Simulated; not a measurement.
# Ionic liquid EMIM+ Cl- at 300 K (100 atoms): cost and accuracy of settings

One fixed geometry of ionic liquid EMIM+ Cl- at 300 K (100 atoms) is solved on a ladder of settings. A setting counts as converged where the r.m.s. difference of forces stays under 1 % of the r.m.s. force.

Main program and level: unnamed code; Kohn-Sham DFT, PBE+D4, PAW (set soft_2), plane waves.

### Step 1. Set-up

The cell holds 100 atoms: 30 C, 10 N, 55 H and 5 Cl. Cell: a = 10.099 Å, b = 10.099 Å, c = 10.099 Å, α = 90.0°, β = 90.0°, γ = 90.0°. 5 EMIM+, 5 Cl- placed at random, at 1.18 g/cm³; overlaps pushed apart, then 10 ps at 700 K with Joung-Cheatham ions (J. Phys. Chem. B 112, 9020 (2008)); MMFF94 bonds, angles, torsions, charges and radii (Halgren, J. Comput. Chem. 17, 490 (1996)) in harmonic and 12-6 forms; charges of ions scaled by 0.8. Snapshot after 30 ps at 300 K and fixed volume.

Before any run, some limits are plain. The network of contacts between molecules at the start is that of the classical potential that made the cell, and needn't be the one that DFT or experiment would give. The density was typed from a rule of thumb and may lie off the real one at this temperature. Only the Γ point is sampled in the main run, in a cell whose shortest periodic width is 10 Å.

### Step 2. Plane-wave single point

The first run fixes the reference, at a cutoff of 420 eV.

The input, input.yaml:

```yaml
crystal:
  lattice:
    - [10.09864, 0.0, 0.0]
    - [0.0, 10.09864, 0.0]
    - [0.0, 0.0, 10.09864]
  atoms:
    - { symbol: C, position: [0.67155, 0.71661, 0.96798] }
    - { symbol: C, position: [0.6467, 0.75054, 0.10987] }
    - { symbol: "N", position: [0.54337, 0.85121, 0.12239] }
    - { symbol: C, position: [0.56014, 0.9816, 0.08745] }
    - { symbol: C, position: [0.45106, 0.05256, 0.12727] }
    - { symbol: "N", position: [0.3653, 0.9615, 0.17579] }
    - { symbol: C, position: [0.22804, 0.97539, 0.21517] }
    - { symbol: C, position: [0.42598, 0.84486, 0.18288] }
    - { symbol: H, position: [0.76775, 0.65972, 0.95917] }
    - { symbol: H, position: [0.68651, 0.80277, 0.91175] }
    - { symbol: H, position: [0.59045, 0.66638, 0.9247] }
    - { symbol: H, position: [0.74142, 0.77231, 0.15944] }
    - { symbol: H, position: [0.60422, 0.66764, 0.16687] }
    - { symbol: H, position: [0.66211, 0.0276, 0.06817] }
    - { symbol: H, position: [0.4106, 0.15206, 0.12368] }
    - { symbol: H, position: [0.22273, 0.94077, 0.31943] }
    - { symbol: H, position: [0.16741, 0.91866, 0.13678] }
    - { symbol: H, position: [0.19908, 0.07415, 0.19875] }
    - { symbol: H, position: [0.38156, 0.75503, 0.2286] }
    - { symbol: C, position: [0.26557, 0.14142, 0.81128] }
    - { symbol: C, position: [0.26494, 0.28016, 0.85946] }
    - { symbol: "N", position: [0.14566, 0.34787, 0.82406] }
    - { symbol: C, position: [0.02981, 0.3625, 0.89923] }
    - { symbol: C, position: [0.94912, 0.44629, 0.82537] }
    - { symbol: "N", position: [0.00869, 0.46271, 0.70785] }
    - { symbol: C, position: [0.94483, 0.53805, 0.60355] }
    - { symbol: C, position: [0.12963, 0.41815, 0.71487] }
    - { symbol: H, position: [0.17889, 0.08602, 0.85477] }
    - { symbol: H, position: [0.35296, 0.09264, 0.84866] }
    - { symbol: H, position: [0.23971, 0.13403, 0.70539] }
    - { symbol: H, position: [0.34614, 0.33229, 0.81103] }
    - { symbol: H, position: [0.2746, 0.28747, 0.9657] }
    - { symbol: H, position: [0.01729, 0.30776, 0.99326] }
    - { symbol: H, position: [0.84207, 0.4502, 0.82531] }
    - { symbol: H, position: [0.83823, 0.53117, 0.61265] }
    - { symbol: H, position: [0.97174, 0.48975, 0.51418] }
    - { symbol: H, position: [0.98152, 0.64478, 0.607] }
    - { symbol: H, position: [0.20627, 0.44137, 0.65091] }
    - { symbol: C, position: [0.5588, 0.49763, 0.63808] }
    - { symbol: C, position: [0.53688, 0.36063, 0.59422] }
    - { symbol: "N", position: [0.65331, 0.29984, 0.54029] }
    - { symbol: C, position: [0.75195, 0.24926, 0.61092] }
    - { symbol: C, position: [0.84673, 0.20233, 0.52401] }
    - { symbol: "N", position: [0.78854, 0.22228, 0.39806] }
    - { symbol: C, position: [0.85484, 0.18555, 0.26832] }
    - { symbol: C, position: [0.67135, 0.27853, 0.41295] }
    - { symbol: H, position: [0.63872, 0.5005, 0.7139] }
    - { symbol: H, position: [0.46982, 0.53609, 0.67692] }
    - { symbol: H, position: [0.5987, 0.56263, 0.56014] }
    - { symbol: H, position: [0.44982, 0.36391, 0.52756] }
    - { symbol: H, position: [0.52255, 0.29405, 0.67371] }
    - { symbol: H, position: [0.73429, 0.24376, 0.70985] }
    - { symbol: H, position: [0.93636, 0.15692, 0.54005] }
    - { symbol: H, position: [0.76825, 0.14322, 0.21156] }
    - { symbol: H, position: [0.92955, 0.10724, 0.28707] }
    - { symbol: H, position: [0.90018, 0.27291, 0.22499] }
    - { symbol: H, position: [0.60713, 0.2986, 0.33125] }
    - { symbol: C, position: [0.2895, 0.81421, 0.85376] }
    - { symbol: C, position: [0.23793, 0.67511, 0.8533] }
    - { symbol: "N", position: [0.23585, 0.61737, 0.98393] }
    - { symbol: C, position: [0.13297, 0.62379, 0.07427] }
    - { symbol: C, position: [0.17149, 0.54766, 0.17363] }
    - { symbol: "N", position: [0.30028, 0.50565, 0.15674] }
    - { symbol: C, position: [0.37978, 0.43861, 0.25443] }
    - { symbol: C, position: [0.33978, 0.55124, 0.04061] }
    - { symbol: H, position: [0.22434, 0.8666, 0.91968] }
    - { symbol: H, position: [0.29377, 0.85793, 0.7516] }
    - { symbol: H, position: [0.38898, 0.8042, 0.88434] }
    - { symbol: H, position: [0.30223, 0.61154, 0.80328] }
    - { symbol: H, position: [0.14016, 0.6623, 0.81737] }
    - { symbol: H, position: [0.03747, 0.67015, 0.05273] }
    - { symbol: H, position: [0.13544, 0.52014, 0.26702] }
    - { symbol: H, position: [0.37204, 0.33324, 0.22574] }
    - { symbol: H, position: [0.33798, 0.45526, 0.34527] }
    - { symbol: H, position: [0.47154, 0.4857, 0.24293] }
    - { symbol: H, position: [0.43687, 0.54582, 0.99803] }
    - { symbol: C, position: [0.4743, 0.96426, 0.54777] }
    - { symbol: C, position: [0.55937, 0.86869, 0.61685] }
    [... 16 atom lines left out ...]
    - { symbol: H, position: [0.79182, 0.93893, 0.74338] }
    - { symbol: Cl, position: [0.92098, 0.97586, 0.98011] }
    - { symbol: Cl, position: [0.81565, 0.52421, 0.25688] }
    - { symbol: Cl, position: [0.60124, 0.31221, 0.96757] }
    - { symbol: Cl, position: [0.27451, 0.67981, 0.49133] }
    - { symbol: Cl, position: [0.19001, 0.24614, 0.45648] }
kpoints:
  mp_grid: { grid: [1, 1, 1] }
hamiltonian:
  xc: pbe
  dispersion: d4
scf:
  occupations: { method: fixed }
output:
  forces: true
  stress: true
  populations: true
  dos:
    method: { smearing: { sigma: 0.15 } }
    de: 0.1
    projected: { site_lists: { C: [C], Cl: [Cl], H: [H], "N": ["N"] } }
  eigenvalues: true
  write_density: true
  write_potential: true
  volumetric_format: npy
```

Started as:

```console
$ dft run input.yaml --threads 4 --pin off --max-ram 8192MiB --backend cpu --events-out ev --progress --plain --runs-dir out
```

Numbers of over 12 decimals in the logs are rounded to 6 here.

Output:

```text
Engine: dft, aarch64-unknown-linux-gnu
Pseudopotentials: kind: paw
Pseudopotential: C, paw, valence charge 4, recommended cutoff 420 eV (normal), C.paw
Pseudopotential: N, paw, valence charge 5, recommended cutoff 420 eV (normal), N.paw
Pseudopotential: H, paw, valence charge 1, recommended cutoff 420 eV (normal), H.paw
Pseudopotential: Cl, paw, valence charge 7, recommended cutoff 420 eV (normal), Cl.paw
[... 5 lines on functional and potentials left out ...]
Crystal: 100 atoms, lattice volume = 1029.885 Å³
Basis set: ecut = 420 eV, 20005 PW (Γ), exchange–correlation on 144×144×144 points (8 copies of the dense FFT grid, shifted against one another)
Bands: 230, of which v1, the nominal top of the filled ones, is band 130 counted from 1 (129 counted from 0)
Symmetry: 1 space group operations
Space group: P1 (ITA 1), of the structure as read, at distance tolerance 1.0e-4 Å
k-points: 1
[... 9 lines on functional and potentials left out ...]
Initial density: superposition of atomic densities (neutral atoms: chi_scale 0, normalization atom), corrected by the library's trained network
Initial wavefunctions: pseudopotential atomic-orbital guess
Functional: x = pbe(κ = 0.804, μ = 0.219515), c = pbe(β = 0.066725)
SCF iter   1: F=—  HF=-17654.095588 eV  |F-HF|=—  |Δ(HF+E_count)|=         —  Δρ=6.49e-3  dr2=6.09e-1  ethr=1.77e-3  ⟨swp⟩=5.0  Hψ=807  notcnv=0  defer=98
preconditioner: auto → Resta (q_TF=auto, 2.169 Å⁻¹)  ε∞=2.4  [insulator: Δε(μ)=2.862 eV  Ē_g=15.298 eV  n_scr=178 (ndim 8)  ℏωp=18.3 eV  f_vac=0.132  ε∞_Penn≈2.4]
SCF iter   2: F=—  HF=-17653.966130 eV  |F-HF|=—  |Δ(HF+E_count)|=   1.29e-1  Δρ=2.88e-3  dr2=9.40e-2  ethr=2.34e-4  ⟨swp⟩=3.0  Hψ=398  notcnv=0  defer=97
SCF iter   3: F=—  HF=-17653.957905 eV  |F-HF|=—  |Δ(HF+E_count)|=   8.22e-3  Δρ=1.29e-3  dr2=2.38e-2  ethr=3.61e-5  ⟨swp⟩=2.0  Hψ=235  notcnv=0  defer=98
SCF iter   4: F=—  HF=-17653.956772 eV  |F-HF|=—  |Δ(HF+E_count)|=   1.13e-3  Δρ=4.37e-4  dr2=2.63e-3  ethr=9.14e-6  ⟨swp⟩=2.0  Hψ=271  notcnv=0  defer=98
SCF iter   5: F=—  HF=-17653.956849 eV  |F-HF|=—  |Δ(HF+E_count)|=   7.71e-5  Δρ=1.76e-4  dr2=3.41e-4  ethr=1.01e-6  ⟨swp⟩=2.0  Hψ=380  notcnv=0  defer=98
SCF iter   6: F=—  HF=-17653.956973 eV  |F-HF|=—  |Δ(HF+E_count)|=   1.25e-4  Δρ=8.77e-5  dr2=8.90e-5  ethr=1.31e-7  ⟨swp⟩=2.0  Hψ=266  notcnv=0  defer=91
SCF iter   7: F=—  HF=-17653.958004 eV  |F-HF|=—  |Δ(HF+E_count)|=   1.03e-3  Δρ=2.13e-5  dr2=4.33e-6  ethr=3.42e-8  ⟨swp⟩=2.0  Hψ=266  notcnv=0  defer=91
SCF iter   8: F=—  HF=-17653.958008 eV  |F-HF|=—  |Δ(HF+E_count)|=   4.61e-6  Δρ=8.36e-6  dr2=8.27e-7  ethr=1.66e-9  ⟨swp⟩=2.0  Hψ=266  notcnv=0  defer=91
SCF iter   9: F=-17653.958009 eV  HF=-17653.958009 eV  |F-HF|=6.16e-8  |Δ(HF+E_count)|=   4.13e-7  Δρ=2.56e-6  dr2=7.99e-8  ethr=3.85e-11  ⟨swp⟩=20.0  Hψ=2269  notcnv=0
SCF 1 converged in 9 iterations: F = -17653.958009 eV  dr2 = 7.99e-8
  greatest PAW one-centre occupation: 0.905 electrons in one spin orbital (limit 2), on the Cl atom at site 99 (counted from 0), in its partial waves of l = 0
SCF converged after 9 iterations
Free energy (F): -17653.958009 eV
Harris-Foulkes:  -17653.958009 eV  (|F-HF|=6.16e-8)
Internal energy: -17653.958009 eV  (E = F + TS)
E sigma→0 (E₀):  -17653.958009 eV
Fermi energy:    1.130709 eV
--- Per-component energies (eV) ---
  E_band       = -1928.013087
  E_kinetic    = 5646.829079
  E_local      = -16620.544385  (includes V_loc(G=0)·N_el)
  E_nonlocal   = 1518.722627
  E_hartree    = 5872.113995
  E_xc         = -3066.736223
  E_vxc        = -3786.916701  (∫ρ·V_xc dr)
  E_paw        = -7590.994281  (= ΣΔE_a)
  E_vpaw       = -430.259968  (= ΣTr[D̂ρ^β])
  E_aug_tail   = -0.073574  (compensation charges beyond the density's cutoff)
  E_ewald      = -3407.424324
  E_disp       = -5.850923  (pairwise vdW)
  E_smearing   = -0.000000  (= −TS)
  E_closure    = 0.000000  (closes the sum)
  Σ components = -17653.958009   (vs F -17653.958009, Δ=0.00e0)
--- Forces (eV/Å), atoms counted from 1 ---
  atom   1  C      1.70384020    -0.97692704     0.48246831
  atom   2  C     -0.59093713    -1.09236773     0.78548856
  atom   3  N      0.55188016     1.70408497     0.43854174
  atom   4  C      2.47935276     2.36203032     0.03662472
  atom   5  C     -0.68574200     0.00933905    -0.65545216
  atom   6  N     -0.02960421    -1.04097401     0.91307296
  atom   7  C     -0.38305222    -1.76980351    -0.98130918
  atom   8  C     -0.86926041    -2.31168911     0.13427803
  atom   9  H     -1.15948551     0.20759980     0.16984839
  atom  10  H      0.36908893     1.60239675    -0.75144597
  atom  11  H     -0.85627800    -1.03488843    -0.55663174
  atom  12  H     -0.36018174     0.54555598     0.01140413
  atom  13  H      0.47625965    -0.24106647    -0.24702819
  atom  14  H     -1.39150065    -0.99322953    -0.46413014
[...]
atom  99  Cl     0.09597998     0.02861891    -0.04823961
  atom 100  Cl    -0.02456314    -0.16826904     0.03707022
  max |Σ_I F_I| component: 1.07e-4 eV/Å
--- Stress (GPa, compression-positive) ---
        2.697252      -0.351597      -1.346362
       -0.351599       2.506068      -0.515391
       -1.346361      -0.515391       2.927983
  P = ⅓ Tr σ = 2.7104 GPa (27.104 kbar)
--- Band table (eV) ---
  k-point 0: bands = ["-22.1347", "-21.9282", "-21.8229", "-21.6975", [... 214 levels ...], "11.0720", "11.0892", "11.1776", "11.2338", "11.2567", "11.3546", "11.3734", "11.4990", "11.5557", "11.6323", "11.6829", "11.7317"]
--- Löwdin populations: 100 sites ---
  site symbol       q [e]
     0      C      4.4440
     1      C      4.1579
     2      N      4.9576
[...]
99     Cl      7.7859
  spilling = 0.013162 (of n_electrons = 260.000000)
```

Elapsed: 12 s, on 4 threads of Arm Neoverse V2, shared host; peak memory 1 GiB; 44 s of CPU time.

Reading the cycles: dr2 is the Hartree energy of the density residual (eV), the measure of convergence; HF is the Harris–Foulkes estimate of the energy, which meets the free energy F at convergence.

Numbers from this run:

* free energy: -17653.9580 eV
* free energy per atom: -176.5396 eV/atom
* SCF cycles: 9
* pressure: 2.71 GPa
* r.m.s. force component: 1.008 eV/Å
* longest force: 4.024 eV/Å
* Fermi energy: 1.131 eV
* gap (highest filled to lowest empty level): 2.327 eV
* spilling of the projection: 0.01316

The r.m.s. force component of 1.0 eV/Å and the pressure of 2.7 GPa set the scale for the differences below.

### Step 3. Cutoff 350 eV

A lower cutoff means fewer plane waves; the question is what that does to the forces. It goes from 420 to 350 eV.

input.yaml, the sections that differ from step 2:

```yaml
output:
  forces: true
  stress: true
  populations: true
  dos:
    method: { smearing: { sigma: 0.08 } }
    de: 0.1
    projected: { site_lists: { C: [C], Cl: [Cl], H: [H], "N": ["N"] } }
  eigenvalues: true
basis:
  ecutwfc: "350 eV"
# crystal, kpoints, hamiltonian, scf: as in step 2
```

Output:

```text
Warning: basis.ecutwfc = 350 eV is below the records' recommended 420 eV, and the density's cutoff is lower with it unless basis.ecutrho_ratio is high enough to keep the records' density cutoff: compare with a run at a higher cutoff
[...]
Crystal: 100 atoms, lattice volume = 1029.885 Å³
Basis set: ecut = 350 eV, 15419 PW (Γ), exchange–correlation on 128×128×128 points (8 copies of the dense FFT grid, shifted against one another)
Bands: 230, of which v1, the nominal top of the filled ones, is band 130 counted from 1 (129 counted from 0)
Symmetry: 1 space group operations
[...]
k-points: 1
[...]
SCF iter   1: F=—  HF=-17652.270546 eV  |F-HF|=—  |Δ(HF+E_count)|=         —  Δρ=6.92e-3  dr2=6.33e-1  ethr=1.77e-3  ⟨swp⟩=5.0  Hψ=806  notcnv=0  defer=98
[...]
SCF iter   8: F=—  HF=-17652.150543 eV  |F-HF|=—  |Δ(HF+E_count)|=   4.39e-6  Δρ=8.51e-6  dr2=8.74e-7  ethr=1.55e-9  ⟨swp⟩=2.0  Hψ=266  notcnv=0  defer=91
SCF iter   9: F=-17652.150543 eV  HF=-17652.150543 eV  |F-HF|=6.40e-8  |Δ(HF+E_count)|=   3.50e-7  Δρ=2.40e-6  dr2=6.80e-8  ethr=3.85e-11  ⟨swp⟩=16.0  Hψ=1747  notcnv=0
SCF 1 converged in 9 iterations: F = -17652.150543 eV  dr2 = 6.80e-8
[...]
SCF converged after 9 iterations
Free energy (F): -17652.150543 eV
[...]
Internal energy: -17652.150543 eV  (E = F + TS)
E sigma→0 (E₀):  -17652.150543 eV
Fermi energy:    1.132496 eV
[...]
Σ components = -17652.150543   (vs F -17652.150543, Δ=0.00e0)
--- Forces (eV/Å), atoms counted from 1 ---
  atom   1  C      1.69015295    -0.96581272     0.52608358
  atom   2  C     -0.61045169    -1.07152494     0.74656873
  atom   3  N      0.59149207     1.67266515     0.42013115
  atom   4  C      2.48761104     2.36488864     0.01433305
[...]
atom 100  Cl    -0.02486641    -0.16877366     0.03719576
  max |Σ_I F_I| component: 8.34e-5 eV/Å
--- Stress (GPa, compression-positive) ---
        2.918945      -0.367105      -1.363697
       -0.367107       2.640847      -0.553863
       -1.363696      -0.553864       3.129375
  P = ⅓ Tr σ = 2.8964 GPa (28.964 kbar)
--- Band table (eV) ---
[...]
--- Löwdin populations: 100 sites ---
  site symbol       q [e]
     0      C      4.4449
     1      C      4.1580
     2      N      4.9585
[...]
99     Cl      7.7859
  spilling = 0.013176 (of n_electrons = 260.000000)
```

The job ended after 8.9 s (4 threads; peak memory 0.86 GiB; 31 s of CPU time).

The program notes that the cutoff lies under the one recommended for these potentials.

Forces differ from the reference by 21 meV/Å r.m.s., 2.1 % of their size, over a tolerance of 1 %; the energy by +18 meV/atom and the pressure by +0.19 GPa.

### Step 4. Own harder PAW set (870 eV)

The potentials are swapped, which tests an error that a higher cutoff doesn't remove. Both sets freeze the same number of core electrons. Besides, the cutoff goes from 420 to 870 eV.

This step: Kohn-Sham DFT, PBE+D4, PAW (dft set), plane waves.

Edit input.yaml of step 3 so:

```diff
@@ -12,2 +12,3 @@
   dispersion: d4
+  pseudopotentials: { kind: paw, source: dft }
 scf:
@@ -17,3 +18,3 @@
   stress: true
-  populations: true
+  populations: intrinsic
   dos:
@@ -23,3 +24 @@
   eigenvalues: true
-basis:
-  ecutwfc: "350 eV"
```

Output:

```text
[...]
Crystal: 100 atoms, lattice volume = 1029.885 Å³
Basis set: ecut = 870 eV, 60005 PW (Γ), exchange–correlation on 200×200×200 points (8 copies of the dense FFT grid, shifted against one another)
Bands: 230, of which v1, the nominal top of the filled ones, is band 130 counted from 1 (129 counted from 0)
Symmetry: 1 space group operations
[...]
k-points: 1
[...]
SCF iter   1: F=—  HF=-17698.967706 eV  |F-HF|=—  |Δ(HF+E_count)|=         —  Δρ=1.13e-1  dr2=1.29e2  ethr=3.10e-3  ⟨swp⟩=5.0  Hψ=943  notcnv=0  defer=95
[...]
SCF iter  11: F=—  HF=-17653.454348 eV  |F-HF|=—  |Δ(HF+E_count)|=   2.25e-6  Δρ=4.15e-6  dr2=1.92e-7  ethr=6.03e-10  ⟨swp⟩=2.0  Hψ=261  notcnv=0  defer=96
SCF iter  12: F=-17653.454348 eV  HF=-17653.454348 eV  |F-HF|=5.64e-10  |Δ(HF+E_count)|=   3.16e-7  Δρ=1.62e-6  dr2=3.31e-8  ethr=3.85e-11  ⟨swp⟩=22.0  Hψ=2066  notcnv=0
SCF 1 converged in 12 iterations: F = -17653.454348 eV  dr2 = 3.31e-8
[...]
SCF converged after 12 iterations
Free energy (F): -17653.454348 eV
[...]
Internal energy: -17653.454348 eV  (E = F + TS)
E sigma→0 (E₀):  -17653.454348 eV
Fermi energy:    1.141693 eV
[...]
Σ components = -17653.454348   (vs F -17653.454348, Δ=0.00e0)
--- Forces (eV/Å), atoms counted from 1 ---
  atom   1  C      1.69957799    -0.97414677     0.47167293
  atom   2  C     -0.58956759    -1.09256643     0.79179924
  atom   3  N      0.56155267     1.68818276     0.43964630
  atom   4  C      2.49349523     2.38312364     0.02741650
[...]
atom 100  Cl    -0.02454315    -0.16799717     0.03720545
  max |Σ_I F_I| component: 5.12e-5 eV/Å
--- Stress (GPa, compression-positive) ---
        2.699406      -0.354417      -1.348247
       -0.354417       2.506772      -0.517517
       -1.348247      -0.517517       2.926745
  P = ⅓ Tr σ = 2.7110 GPa (27.110 kbar)
--- Band table (eV) ---
[...]
--- intrinsic populations: 100 sites ---
  site symbol       q [e]
     0      C      4.4941
     1      C      4.1920
     2      N      5.0602
[...]
99     Cl      7.8458
  spilling = 0.000000 (of n_electrons = 260.000000)
```

The job ended after 28 s (4 threads; peak memory 2.6 GiB; 1.8 min of CPU time).

Keys that differ from the reference: hamiltonian.pseudopotentials.kind = "paw" and hamiltonian.pseudopotentials.source = "dft".

Forces differ from the reference by 9.4 meV/Å r.m.s., 0.93 % of their size. It took 28 s and 12 cycles; the reference's time can't be set against it, since the two runs asked for unlike analyses.

(Part 1 of 3 ends here.)

[Logs are printed without paths, hosts, clocks, repeated set-up lines and the standing remarks that a program may print on its own settings, such as how far it seeks lower states.]

[Hosts, paths, dates, database ids (printed as entryN), source tags and the programs' standing remarks are cut or masked in the printed files.]

[The MMFF94 radii named for the starting cell were scaled by 0.96; in molecules described by MMFF94, hydrogen bound to N, O or S took a small fixed 12-6 site in their place.]
